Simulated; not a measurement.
# TiC (Fm-3m): a volume series of phonon spectra, part 2 of 4

Wanted: mode Grüneisen parameters of TiC and a free-energy fit over volumes.

Experimental results on record:
- heat capacity C_P per formula unit 33.9 J/mol/K near room temperature (given in “High-Throughput Prediction of Finite-Temperature Properties using the Quasi-Harmonic Approximation”, 2016, arXiv:1603.06924)

DFT LDA, scalar-relativistic, plane waves, PAW; PAW set soft_1.

So far. Step 2 (A first coarse run): The start is under -11 GPa at this level and looks like a metal on this mesh.

The database entry behind the starting cell differs from later determinations by our own check (0.1 to 0.3 % short, probably kX units), so it need not match the best structure at ambient conditions.

## Step 5: Tight relaxation

The thresholds are tightened for a last relaxation ahead of the phonons, and where mesh or smearing change with them the cell follows.

The input, input.yaml:

```yaml
crystal:
  lattice:
    - [0.0, 2.1304133859, 2.1304133859]
    - [2.1304133859, 0.0, 2.1304133859]
    - [2.1304133859, 2.1304133859, 0.0]
  atoms:
    - { symbol: Ti, position: [0.0, 0.0, 0.0] }
    - { symbol: C, position: [0.5, 0.5, 0.5] }
kpoints:
  mp_grid: { grid: [16, 16, 16] }
hamiltonian:
  xc: lda
  pseudopotentials: { kind: paw, paw: { folder: soft_1 }, xc_functional: pbe }
scf:
  occupations: { method: methfessel_paxton, width: 0.2 }
  lower_state_search: "off"
output:
  forces: true
  stress: true
  eigenvalues: true
  write_density: true
  write_potential: true
  elf: true
  volumetric_format: npy
relax:
  adjacent_minimum: "off"
  f_tol: 0.001
  max_steps: 60
  cell: { stress_tol: 0.01 }
```

Run with:

```bash
> dft run input.yaml --threads 8 --pin off --max-ram 16384MiB --backend cpu --events-out ev --progress --plain --runs-dir out
```

Numbers of over 12 decimals in the logs are rounded to 6 here.

Output:

```text
[...]
Crystal: 2 atoms, lattice volume = 19.338 Å³
Basis set: ecut = 420 eV, 339 PW (Γ)
Bands: 12, of which v1, the nominal top of the filled ones, is band 8 counted from 1 (7 counted from 0)
Symmetry: 48 space group operations
[...]
k-points: 145 of 4096
[...]
SCF iter   1: F=—  HF=-2696.233536 eV  |F-HF|=—  |Δ(HF+E_count)|=         —  Δρ=1.44e-1  dr2=5.13e0  ethr=3.10e-3  ⟨swp⟩=4.4  Hψ=8455  notcnv=0
[...]
SCF iter   7: F=-2695.186354 eV  HF=-2695.186354 eV  |F-HF|=6.27e-10  |Δ(HF+E_count)|=  1.59e-11  S|Δr|=    0.00e0  Δρ=2.21e-6  dr2=7.94e-10  ethr=4.54e-10  ⟨swp⟩=5.2  Hψ=8304  notcnv=0
SCF 1 converged in 7 iterations: F = -2695.186354 eV  dr2 = 7.94e-10
[...]
relax step   1: F+E_penalty+E_count = -2695.18635410 eV  Δ(F+E_penalty+E_count) = +0.000e0 eV  max|allowed force component| = 4.437e-30 eV/Å  Δτ_max = 0.0000 Å  P = -0.008 GPa  Ω = 19.338 Å³  (7 SCF iters, dr2 threshold 1.00e-7 eV, accepted)
[...]
SCF iter   4: F=-2695.186354 eV  HF=-2695.186354 eV  |F-HF|=4.55e-13  |Δ(HF+E_count)|=  9.09e-13  S|Δr|=    0.00e0  Δρ=1.20e-8  dr2=7.61e-15  ethr=1.00e-12  ⟨swp⟩=4.0  Hψ=5195  notcnv=0
SCF 2 converged in 4 iterations: F = -2695.186354 eV  dr2 = 7.61e-15
relax step   2: F+E_penalty+E_count = -2695.18635410 eV  Δ(F+E_penalty+E_count) = -4.293e-10 eV  max|allowed force component| = 3.254e-30 eV/Å  Δτ_max = 0.0000 Å  P = -0.008 GPa  Ω = 19.338 Å³  stress off target by 8.30e-3 GPa  SCF on the basis re-selected at this cell (its energy is not comparable with the rows above)  (4 SCF iters)
[...]
SCF converged after 4 iterations
Stability not checked: this state was not tested for a lower state beside it, because cold or Methfessel-Paxton smearing, or corrected tetrahedra, fill the levels in a way that the test cannot read (fill_not_monotonic; see scf.lower_state_search)
Free energy (F): -2695.186354 eV
[...]
Internal energy: -2695.186048 eV  (E = F + TS)
E sigma→0 (E₀):  -2695.186278 eV
Entropy (-TS):   -0.000306 eV (-0.153 meV/atom)
Fermi energy:    15.157858 eV
[...]
--- Stress (GPa, compression-positive) ---
       -0.008303       0.000000       0.000000
        0.000000      -0.008303       0.000000
        0.000000      -0.000000      -0.008303
  P = ⅓ Tr σ = -0.0083 GPa (-0.083 kbar)
--- Band table (eV; the first three rows and the last of 145) ---
  k-point 0: bands = [... 4 lower, 2.7261, 15.8217, 15.8217, 15.8217, 16.9270, 16.9270, 16.9270, 16.9990]
  k-point 1: bands = [... 4 lower, 2.8210, 15.3747, 15.6342, 15.6342, 16.2255, 16.2255, 17.1744, 18.0257]
  k-point 2: bands = [... 4 lower, 3.0995, 14.4844, 14.8537, 14.8537, 16.2859, 16.2859, 17.5307, 19.1490]
  k-point 144: bands = [... 4 lower, 5.7134, 11.9562, 11.9562, 12.3582, 18.1003, 18.1003, 18.9034, 20.7485]
--- Relaxed structure (1 steps of the walk, 1 accepted, 1 SCFs on fresh bases) ---
[...]
cell:  # Å, volume = 19.3384 Å³
    - [0.0, 2.1304133859, 2.1304133859]
    - [2.1304133859, 0.0, 2.1304133859]
    - [2.1304133859, 2.1304133859, 0.0]
  atoms:
    - { symbol: Ti, position: [0.0, 0.0, 0.0] }
    - { symbol: C, position: [0.5, 0.5, 0.5] }
```

Elapsed: 0.96 s, on 8 threads of Arm Neoverse V2, shared host; peak memory 0.34 GiB.

Little changed from the start: no atom moved by 0.005 Å and no cell edge by 0.1 %.

This step gave:

| Property | Result |
| --- | --- |
| pressure | -0.008303 GPa |

ELF in the ac plane of the conventional cell at fractional y = 0.000, with atoms of Ti and C within 0.2 Å of it. It is the smooth field of the valence electrons, not physical close to the nuclei.

Ten even steps from '_' (0.10) to '@' (0.76), each cell a mean:
```
%%@@**::##@@==::##@@==--%%@@
%%##::..##@@@@%%@@@@==..==%%
==::__..==########**::__..--
++==--::....::--::....::====
@@@@%%--__::****==....**@@@@
++%%@@==::##@@@@%%==::##@@##
__++@@++==%%%%##@@**--##%%::
::##@@==--%%@@%%@@**::##@@==
%%@@@@==..==%%%%##::..##@@@@
####**::__..--==::__..==####
--::....::====++==--::....::
**==....**@@@@@@@@%%--__::**
@@%%==::##@@##++%%@@==::##@@
##@@**--##%%::__++@@++==%%%%
```
Columns run along a (4.3 Å), rows up along c (4.3 Å), edges of the conventional cell, whose origin can differ from the input's. Atoms in or near the plane, at fractional coordinates: Ti at (0.00, 0.00), Ti at (0.50, 0.50), C at (0.50, 0.00), C at (0.00, 0.50).

Valence density in the ac plane of the conventional cell at fractional y = 0.000, with atoms of Ti and C within 0.2 Å of it. It is the smooth field of the valence electrons, not physical close to the nuclei.

Ten even steps from '_' (0 e/Å³) to '@' (11 e/Å³), each cell a mean:
```
%%++..______......______--##
--::____________________..--
____________________________
____________________________
____________......__________
..________::++**--..______..
....______--%%@@**..______..
....______--##%%++..______..
__________..----::__________
____________________________
____________________________
....______________________..
**--..______....________::++
@@**..______......______--%%
```
Columns run along a (4.3 Å), rows up along c (4.3 Å), edges of the conventional cell, whose origin can differ from the input's. Atoms in or near the plane, at fractional coordinates: Ti at (0.00, 0.00), Ti at (0.50, 0.50), C at (0.50, 0.00), C at (0.00, 0.50).

Electrostatic potential energy in the ac plane of the conventional cell at fractional y = 0.000, with atoms of Ti and C within 0.2 Å of it. With pseudopotentials it is smooth inside the atoms' cores, unlike the true potential.

Ten even steps from '_' (-40 eV) to '@' (15 eV), each cell a mean:
```
::::==%%@@++____::##@@**--::
----**@@@@%%++==**@@@@%%++--
**##%%@@@@@@@@%%@@@@@@@@%%**
%%@@@@@@@@@@%%##%%@@@@@@@@@@
##%%@@@@%%**====++##@@@@@@##
..==%%@@##--::::::++%%@@**::
__..##%%**--::::::==##%%==__
__::##@@**--::::::==%%@@++__
==**@@@@%%++------**@@@@%%++
%%@@@@@@@@%%****##%%@@@@@@@@
##%%@@@@@@@@@@%%@@@@@@@@@@%%
==++##@@@@@@####%%@@@@%%**==
::::++%%@@**::..==%%@@##--::
::::==##%%==____..##%%**--::
```
Columns run along a (4.3 Å; values clipped at the 3rd and 97th percentile), rows up along c (4.3 Å), edges of the conventional cell, whose origin can differ from the input's. Atoms in or near the plane, at fractional coordinates: Ti at (0.00, 0.00), Ti at (0.50, 0.50), C at (0.50, 0.00), C at (0.00, 0.50).

The residual pressure is -0.0083 GPa, small enough for phonons.

## Step 6: Phonons, V/V0 1

Phonons at this volume give one point of F(V, T); meshes stay fixed along the series.

input.yaml, the sections that differ from step 5:

```yaml
output:
  eigenvalues: true
phonons:
  method: dfpt
  qmesh: [4, 4, 4]
  temperatures: { t_max: 1000, t_step: 50 }
  qpath:
    path:
      - [[0.0, 0.0, 0.0], [0.5, 0.0, 0.5], [0.625, 0.25, 0.625]]
      - [[0.375, 0.375, 0.75], [0.0, 0.0, 0.0], [0.5, 0.5, 0.5], [0.5, 0.25, 0.75], [0.5, 0.0, 0.5]]
    npoints: 10
# crystal, kpoints, hamiltonian, scf: as in step 5
# relax: removed
```

Output:

```text
[...]
Crystal: 2 atoms, lattice volume = 19.338 Å³
Basis set: ecut = 420 eV, 339 PW (Γ), exchange–correlation on 48×48×48 points (8 copies of the dense FFT grid, shifted against one another)
Bands: 12, of which v1, the nominal top of the filled ones, is band 8 counted from 1 (7 counted from 0)
Symmetry: 48 space group operations
k-points: 145 of 4096
[...]
SCF iter   1: F=—  HF=-2696.233536 eV  |F-HF|=—  |Δ(HF+E_count)|=         —  Δρ=1.44e-1  dr2=5.13e0  ethr=3.10e-3  ⟨swp⟩=4.4  Hψ=8455  notcnv=0
[...]
SCF iter   8: F=-2695.186354 eV  HF=-2695.186354 eV  |F-HF|=9.09e-13  |Δ(HF+E_count)|=  1.53e-10  S|Δr|=    0.00e0  Δρ=1.30e-7  dr2=1.90e-12  ethr=1.00e-12  ⟨swp⟩=3.7  Hψ=7988  notcnv=0
SCF 1 converged in 8 iterations: F = -2695.186354 eV  dr2 = 1.90e-12
[...]
SCF iter   2: F=-2695.186354 eV  HF=-2695.186354 eV  |F-HF|=9.09e-13  |Δ(HF+E_count)|=  3.99e-10  S|Δr|=    0.00e0  Δρ=5.95e-8  dr2=2.21e-13  ethr=1.00e-12  ⟨swp⟩=2.8  Hψ=3897  notcnv=0
SCF 2 converged in 2 iterations: F = -2695.186354 eV  dr2 = 2.21e-13
phonons: the bands overlap, so this run is a metal and interpolates without the dipole-dipole term. If the crystal is really an insulator or semiconductor, its LO-TO splitting is missing
NSCF: frozen V_eff on 145 k-points
[...]
DFPT response loops at q = (0, 0, 0) (fractional): preconditioner auto → Kerker (q_TF=auto, 2.643 Å⁻¹) (partly filled bands, converged f_vac=0.000); β = 1.00, the filter's whole step (`scf.mixing.beta` (0.50) is not read by the response loops under this deck's `scf.mixing.preconditioner`; to damp them name `kerker` or `kerker_dos`, under which they read `scf.mixing.beta`, and type it under 1.00, their step now; both keys bind the ground state too); Broyden in place of MSR1
[...]
SCF converged after 8 iterations
[...]
Free energy (F): -2695.186354 eV
[...]
Internal energy: -2695.186048 eV  (E = F + TS)
E sigma→0 (E₀):  -2695.186278 eV
Entropy (-TS):   -0.000306 eV (-0.153 meV/atom)
Fermi energy:    15.157858 eV
[...]
--- Band table (eV; the first three rows and the last of 145) ---
  k-point 0: bands = [... 4 lower, 2.7261, 15.8217, 15.8217, 15.8217, 16.9270, 16.9270, 16.9270, 16.9990]
  k-point 1: bands = [... 4 lower, 2.8210, 15.3747, 15.6342, 15.6342, 16.2255, 16.2255, 17.1744, 18.0257]
  k-point 2: bands = [... 4 lower, 3.0995, 14.4844, 14.8537, 14.8537, 16.2859, 16.2859, 17.5307, 19.1490]
  k-point 144: bands = [... 4 lower, 5.7134, 11.9562, 11.9562, 12.3582, 18.1003, 18.1003, 18.9034, 20.7485]
--- Phonons (Γ-DFPT): 2 representative perturbations + reference (Σ response iterations 6) ---
  ASR residual: 5.976e-5 → 0.000e0 eV/Å²; symmetrization residual: 2.807e-7 eV/Å²
  ASR residual per site (eV/Å²): 5.98e-5 4.78e-5
  Γ frequencies (cm⁻¹): 0.00 0.00 0.00 554.88 554.88 554.88
--- Phonons (arbitrary-q DFPT): 8 irreducible q on the 4×4×4 mesh ---
  q = [0.0000, 0.0000, 0.0000] (star 1, of the zone-centre solve; hermiticity 5.16e-8, symmetrization 1.23e-13): -0.00 0.00 0.00 554.88 554.88 554.88
  q = [0.0000, 0.0000, 0.2500] (star 8, 2 solved perturbations on 2176 of 4096 k-point pairs; hermiticity 2.15e-8, symmetrization 6.40e-14): 198.61 198.61 316.99 569.10 569.10 681.34
[...]
q = [0.0000, 0.2500, 0.2500] (star 6, 4 solved perturbations in 3616 linear systems a pass and spin channel, the states on 1160 of 4096 k-point pairs; hermiticity 9.69e-8, symmetrization 7.59e-14): 213.65 213.65 316.34 539.60 539.60 673.24
[...]
sum rule: each row above includes the acoustic sum rule's correction from the zone centre's row sums; it moved no ω² by more than (1.04 cm⁻¹)²
  mesh force constants: q→R imaginary residual 9.18e-19; ASR residual 5.976e-5 → 0.000e0 eV/Å²; symmetrization residual 7.105e-15 eV/Å²
  interpolated dispersion: 62 rows × 6 modes
  density of states and harmonic sums: on the 28×28×28 q-mesh, interpolated from the force constants of a 4×4×4 supercell (no non-analytic term)
  largest difference from the sums on the solved wave vectors: F 8.50e-3 eV, S 1.25e-5 and C_V 4.03e-6 eV/K
  zero-point energy: 0.173006 eV/cell   skipped modes (ω ≤ 0): 3   left out of the sums: 2.28e-5 of the cell's modes: C_V's classical limit lies that fraction below 3 k_B per atom; for a crystal, a wire or a layer, F and S can be off by more, and a phonons.interpolated_qmesh denser along its periods is the remedy for the sampling
```

It took 1.7 min on 8 threads; peak memory 2.7 GiB.

Numbers from this step:

| Property | Result |
| --- | --- |
| Γ frequencies | 0, 0, 0, 554.9, 554.9, 554.9 cm⁻¹ (negative: imaginary) |
| lowest frequency on the path | 0 cm⁻¹ |
| zero-point energy | 0.1730 eV/cell |
| point group | m-3m |
| highest frequency | 745.3 cm⁻¹ |
| Debye temperature from the second moment | 917 K |

No LO-TO term. Phonon branches along the path, in cm⁻¹:

```
    point  branch 1  branch 2  branch 3  branch 4  branch 5  branch 6
        Γ         0         0         0       555       555       555
  halfway       214       214       316       540       540       673
        X       304       304       378       549       549       613
  halfway       306       329       373       557       591       614
        U       307       359       380       579       613       665
jump to K       307       359       380       579       613       665
  halfway       227       231       353       566       596       690
        Γ         0         0         0       555       555       555
  halfway       199       199       317       569       569       681
        L       278       278       470       597       597       745
  halfway       300       317       431       598       612       712
        W       345       345       366       601       601       668
  halfway       319       337       369       570       613       614
        X       304       304       378       549       549       613
```

The phonon branches as a text plot (rows in cm⁻¹):

```
    730 |                                     ********
    699 |                  ******            *        ***
    668 |    *****        *      *          *            ***
    637 |   *     **    **        **       *                **
    606 |  *        *************   *     *    ******************
    575 | *             ***    ***** *  ** ****             ****
    543 |***************         **********                    **
    512 |
    481 |                                        **
    450 |                                      **  ***
    419 |                  ****               *       **
    388 |         ******  *    *                        **     **
    357 |       **      ****    *            *           ******
    326 |      *       *    *               *         **** *****
    295 |         *************  *                ******       **
    264 |    **  *           ***           *   ****
    233 |   *   *               * **         **
    202 |      *                 *        * *
    171 |  * **                   ***      *
    140 |   *                     **     **
    109 |  *                        *
     78 | *                          *  **
     47 | *                          *  *
     16 |*                            **
         Γ           X  U|K            Γ         L        W     X
```

Tetrahedra on 28 28 28, mean over bins of 10 cm⁻¹. The phonon density of states by wavenumber; read off at these points:

| wavenumber (cm⁻¹) | phonon density of states (1/cm⁻¹/cell) |
| --- | --- |
| 5 | 0 |
| 25 | 2.0e-5 |
| 45 | 9.0e-5 |
| 65 | 2.1e-4 |
| 85 | 3.7e-4 |
| 105 | 6.1e-4 |
| 125 | 9.6e-4 |
| 145 | 0.00145 |
| 165 | 0.00212 |
| 185 | 0.00303 |
| 205 | 0.00423 |
| 225 | 0.00585 |
| 245 | 0.00816 |
| 265 | 0.0121 |
| 285 | 0.0208 |
| 305 | 0.0265 |
| 325 | 0.0148 |
| 345 | 0.00951 |
| 365 | 0.00563 |
| 375 | 0.0155 |
| 385 | 0.0107 |
| 405 | 0.00991 |
| 425 | 0.0072 |
| 445 | 0.00356 |
| 465 | 0.00108 |
| 485 | 0 |
| 505 | 0 |
| 525 | 0 |
| 545 | 0.00985 |
| 565 | 0.0214 |
| 585 | 0.0247 |
| 605 | 0.0299 |
| 615 | 0.0387 |
| 625 | 0.00419 |
| 645 | 0.00453 |
| 665 | 0.00817 |
| 685 | 0.0120 |
| 705 | 0.0122 |
| 725 | 0.00641 |
| 745 | 0.00112 |

Harmonic. Thermo, by row:

| T (K) | F_vib (meV/atom) | S (J/mol-atom/K) | C_V (J/mol-atom/K) |
| --- | --- | --- | --- |
| 0 | 86.5 | 0 | 0 |
| 50 | 86.49 | 0.106 | 0.398 |
| 100 | 86.22 | 1.163 | 3.408 |
| 150 | 85.09 | 3.321 | 7.532 |
| 200 | 82.69 | 6.022 | 11.32 |
| 250 | 78.82 | 8.887 | 14.34 |
| 300 | 73.48 | 11.71 | 16.62 |
| 350 | 66.71 | 14.41 | 18.32 |
| 400 | 58.58 | 16.94 | 19.58 |
| 450 | 49.18 | 19.31 | 20.54 |
| 500 | 38.59 | 21.51 | 21.27 |
| 550 | 26.91 | 23.57 | 21.84 |
| 600 | 14.19 | 25.48 | 22.29 |
| 650 | 0.52 | 27.28 | 22.65 |
| 700 | -14.07 | 28.97 | 22.95 |
| 750 | -29.5 | 30.57 | 23.19 |
| 800 | -45.73 | 32.07 | 23.39 |
| 850 | -62.72 | 33.49 | 23.56 |
| 900 | -80.43 | 34.84 | 23.7 |
| 950 | -98.82 | 36.13 | 23.82 |
| 1000 | -117.9 | 37.35 | 23.93 |

The modes has structure finer than the step of the table below, so its rows give means over 20 cm⁻¹, whole bins alone (the curve runs from -10 to 777 cm⁻¹). Peaks (cm⁻¹: height): C 609.0: 0.0365, 683.3: 0.0118; Ti 302.0: 0.0245, 376.3: 0.0134.

Phonopy on the run's constants, 21x21x21 mesh, Gaussian sigma 5.6 cm⁻¹. Table of modes by wavenumber; means over each step; values in 1/cm⁻¹/cell:

```
wavenumber (cm⁻¹)        C       Ti
                0        0   9.9e-6
               20   1.0e-7   2.0e-7
               40   1.9e-5   8.0e-5
               60   2.6e-5   1.1e-4
               80   8.0e-5   3.4e-4
              100   8.4e-5   4.0e-4
              120   1.5e-4   7.5e-4
              140   2.1e-4  0.00117
              160   2.7e-4  0.00166
              180   3.5e-4  0.00244
              200   4.1e-4  0.00345
              220   5.0e-4  0.00506
              240   5.3e-4  0.00698
              260   5.7e-4   0.0107
              280   5.2e-4   0.0177
              300   4.6e-4   0.0232
              320   3.1e-4   0.0170
              340   2.2e-4   0.0105
              360   1.7e-4  0.00700
              380   1.8e-4   0.0118
              400   1.6e-4  0.00974
              420   1.2e-4  0.00827
              440   6.2e-5  0.00433
              460   1.5e-5  0.00181
              480   1.0e-7   1.2e-4
              500        0        0
              520   3.8e-5   3.2e-6
              540  0.00603   6.0e-4
              560   0.0196  0.00156
              580   0.0229   9.0e-4
              600   0.0312   7.4e-4
              620   0.0199   4.1e-4
              640  0.00427   1.5e-4
              660  0.00701   2.4e-4
              680   0.0112   3.6e-4
              700   0.0114   2.7e-4
              720  0.00805   1.5e-4
              740  0.00290   4.2e-5
              760   1.1e-4   6.8e-7
```

No LO-TO term. The modes at Γ (shares of kinetic energy by element, %):

```
mode  frequency (cm⁻¹)  symmetry  Ti %  C %
   1               0.0       T1u    80   20
   2               0.0       T1u    80   20
   3               0.0       T1u    80   20
   4             554.9       T1u    20   80
   5             554.9       T1u    20   80
   6             554.9       T1u    20   80
```

Displacements in mode 4 (554.9 cm⁻¹), the largest set to 1:
```
Ti1 -0.25  0.00  0.00
C2   1.00  0.00  0.00
```

No mode is imaginary beyond numerical noise at the solved wavevectors.

(Part 2 of 4 ends here.)

[Logs are printed without paths, hosts, clocks, repeated set-up lines and the standing remarks that a program may print on its own settings, such as how far it seeks lower states.]

[Hosts, paths, dates, database ids (printed as entryN), source tags and the programs' standing remarks are cut or masked in the printed files.]

[A step with changed settings may run another functional than the one named; its input shows which.]

[Of the runs on displaced cells, only some may be shown.]
